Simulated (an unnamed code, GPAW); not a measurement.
# YCl (model structure): what the settings do to the optical spectrum, part 2 of 2

How far do the settings move the optical read-outs of YCl (model structure)? The structure is a model built here, which may or may not match a known phase. The cell is first relaxed with the unnamed code.

GPAW 26.7.0; DFT, LDA, plane-wave PAW (GPAW data sets), scalar-relativistic, RPA, optical limit.

So far. Step 5 (Dielectric function, RPA): The most distinct maxima of the absorbance of the free sheet, E ∥ x lie at 3.10, 5.66, 9.28 and 13.34 eV, the highest at 5.66 eV. Step 6 (Tetrahedron sum): The strongest peak hardly moves (5.659 to 5.667 eV).

**8. Local-field cutoff, 20 eV**

The size of the dielectric matrix is changed.

df.py reads:

```python
from gpaw.response.df import DielectricFunction

df = DielectricFunction('full.gpw', frequencies={'type': 'nonlinear', 'domega0': 0.03, 'omega2': 8},
                        ecut=20,
                        eta=0.1,
                        nbands=62,
                        truncation='2D',
                        rate=0.03,
                        txt='df.txt')
for direction in ['z']:
    df.get_polarizability(xc='RPA', direction=direction, filename=f'df_{direction}.csv')
```

Started as:

```console
$ OMP_NUM_THREADS=1 python df.py
```

Numbers of over 12 decimals in the logs are rounded to 6 here.

The log of the run:

```text
Using integrator: PointIntegrator
NonLinearFrequencyDescriptor(from 0.000 to 62.066 eV, 492 points)
Nonperiodic BCs:  [False False  True]
Using integrator: PointIntegrator
NonLinearFrequencyDescriptor(from 0.000 to 62.066 eV, 492 points)
Nonperiodic BCs:  [False False  True]
Using integrator: PointIntegrator

Calculating chi0 body with:
    Ground state adapter containing:
    Number of spins: 1
    Number of kpoints: 576
    Number of irreducible kpoints: 61
    Number of completely occupied states: 16
    Number of partially occupied states: 19

[...]
Integral kind: spectral function wings

Calculating drude chi0 with:
    Number of frequency points:492
    Plasma frequency decay rate: 0.03 eV

    Ground state adapter containing:
    Number of spins: 1
    Number of kpoints: 576
    Number of irreducible kpoints: 61
    Number of completely occupied states: 16
    Number of partially occupied states: 19

Symmetries of q_c:
    Direct symmetries (Uq -> q): 12
    Indirect symmetries (TUq -> q): 0
In total 12 allowed symmetries.

61 groups of equivalent kpoints. 89.409722% reduction.

Integral kind: intraband
Plasma frequency:
[[0.92+0.j 0.  +0.j 0.  +0.j]
 [0.  +0.j 0.92+0.j 0.  +0.j]
 [0.  +0.j 0.  +0.j 0.01-0.j]]
```

The local-field cutoff is low, so local fields may not be converged.

The Im polarisability per area has structure finer than the step of the table below, so its rows give means over 0.5 eV, whole bins alone (the curve runs from 0.305 to 16.1 eV). Peaks (eV: height): base run 14.13: 1.18; local-field cutoff, 20 eV 14.04: 1.06.

The runs together. Table of Im polarisability per area by photon energy; means over each step:

```tsv
photon energy (eV)	base run (Å)	local-field cutoff, 20 eV (Å)
1.0	0.00645	0.00562
1.5	0.00686	0.00662
2.0	0.0119	0.0120
2.5	0.0245	0.0250
3.0	0.0514	0.0504
3.5	0.0523	0.0496
4.0	0.0733	0.0671
4.5	0.0535	0.0451
5.0	0.0580	0.0527
5.5	0.0577	0.0520
6.0	0.0773	0.0735
6.5	0.0706	0.0666
7.0	0.0600	0.0579
7.5	0.0613	0.0597
8.0	0.136	0.131
8.5	0.188	0.180
9.0	0.200	0.198
9.5	0.254	0.243
10.0	0.241	0.227
10.5	0.263	0.247
11.0	0.347	0.336
11.5	0.409	0.380
12.0	0.371	0.370
12.5	0.513	0.517
13.0	0.669	0.643
13.5	0.756	0.722
14.0	1.07	0.997
14.5	1.02	0.799
15.0	0.894	0.661
15.5	0.709	0.505
```

**9. Carrier damping, 0.01 eV**

The carriers' scattering rate is a typed number in the Drude term.

df.py reads:

```python
from gpaw.response.df import DielectricFunction

df = DielectricFunction('full.gpw', frequencies={'type': 'nonlinear', 'domega0': 0.03, 'omega2': 8},
                        ecut=80,
                        eta=0.1,
                        nbands=62,
                        truncation='2D',
                        rate=0.01,
                        txt='df.txt')
for direction in ['x']:
    df.get_polarizability(xc='RPA', direction=direction, filename=f'df_{direction}.csv')
```

Started as:

```console
$ OMP_NUM_THREADS=1 python df.py
```

The log of the run:

```text
Using integrator: PointIntegrator
NonLinearFrequencyDescriptor(from 0.000 to 62.066 eV, 492 points)
Nonperiodic BCs:  [False False  True]
Using integrator: PointIntegrator
NonLinearFrequencyDescriptor(from 0.000 to 62.066 eV, 492 points)
Nonperiodic BCs:  [False False  True]
Using integrator: PointIntegrator

Calculating chi0 body with:
    Ground state adapter containing:
    Number of spins: 1
    Number of kpoints: 576
    Number of irreducible kpoints: 61
    Number of completely occupied states: 16
    Number of partially occupied states: 19

[...]
Integral kind: spectral function wings

Calculating drude chi0 with:
    Number of frequency points:492
    Plasma frequency decay rate: 0.01 eV

    Ground state adapter containing:
    Number of spins: 1
    Number of kpoints: 576
    Number of irreducible kpoints: 61
    Number of completely occupied states: 16
    Number of partially occupied states: 19

Symmetries of q_c:
    Direct symmetries (Uq -> q): 12
    Indirect symmetries (TUq -> q): 0
In total 12 allowed symmetries.

61 groups of equivalent kpoints. 89.409722% reduction.

Integral kind: intraband
Plasma frequency:
[[0.92+0.j 0.  +0.j 0.  +0.j]
 [0.  +0.j 0.92+0.j 0.  +0.j]
 [0.  +0.j 0.  +0.j 0.01-0.j]]
```

This step gave:

| Item | Value |
| --- | --- |
| strongest absorbance peak | 5.659 eV |
| peak absorbance | 12.63 % |

The runs together. The absorbance of the free sheet by photon energy; read off at these points:

```tsv
photon energy (eV)	base run (%)	carrier damping, 0.01 eV (%)
0.50	6.30	6.17
1.00	1.66	1.63
1.50	1.38	1.36
2.00	2.66	2.65
2.50	6.33	6.32
3.00	9.72	9.72
3.10	9.80	9.79
3.50	7.05	7.04
4.00	3.74	3.74
4.50	4.58	4.58
5.00	6.74	6.74
5.50	11.4	11.4
5.66	12.6	12.6
6.00	10.6	10.6
6.50	9.53	9.53
7.00	8.32	8.32
7.50	7.37	7.37
8.00	8.64	8.64
8.50	9.94	9.94
8.70	10.3	10.3
9.00	9.66	9.66
9.28	10.6	10.6
9.50	10.2	10.2
10.00	9.12	9.12
10.50	8.62	8.62
11.00	8.40	8.40
11.25	9.12	9.12
11.50	7.61	7.61
12.00	5.68	5.68
12.50	5.71	5.71
13.00	6.92	6.92
13.50	7.27	7.27
14.00	6.94	6.94
14.50	6.81	6.81
15.00	5.85	5.85
15.50	5.77	5.77
16.00	5.59	5.59
```

The strongest peak stays at 5.66 eV.

**10. Result**

Missteps, static runs and runs along another axis are left out of this table.

The series side by side:

```tsv
no.	run	strongest absorbance peak (eV)
1	dielectric function, RPA	5.659
2	tetrahedron sum	5.667
3	carrier damping, 0.01 eV	5.659
```

**11. Results**

```json
{
 "strongest absorbance peak": "5.66 eV",
 "peak absorbance": "12.6 %"
}
```

What this shows: In the base run the highest peak of the absorbance, the carriers’ rise at the lowest energies apart, is 12.6 % of normally incident light, at 5.66 eV (E ∥ x, up to 16 eV). The carriers' damping of 0.03 eV is typed, not computed; it shapes the response at the lowest energies. The sum runs over mesh points, so small or evenly spaced maxima can still be ripples of the mesh. The curves end at 16 eV, about where the summed bands run out. GPAW gives the polarisability directly, with the Coulomb interaction cut off across the sheet. In this version of GPAW the matrix elements of the optical limit are incomplete, which can lower ε − 1 by up to a tenth where first-row anions or d states rule, and shift it by more in d metals. GPAW's carrier term has the form −ωp²/(ω + i·rate)², which damps like twice the rate and fails at low energy, so the curves leave the lowest energies out.

[Machine, clock and banner lines and Python warnings are left out of the logs.]

[Logs are printed without paths, hosts, clocks, repeated set-up lines and the standing remarks that a program may print on its own settings, such as how far it seeks lower states.]

[Hosts, paths, dates, database ids (printed as entryN), source tags and the programs' standing remarks are cut or masked in the printed files.]
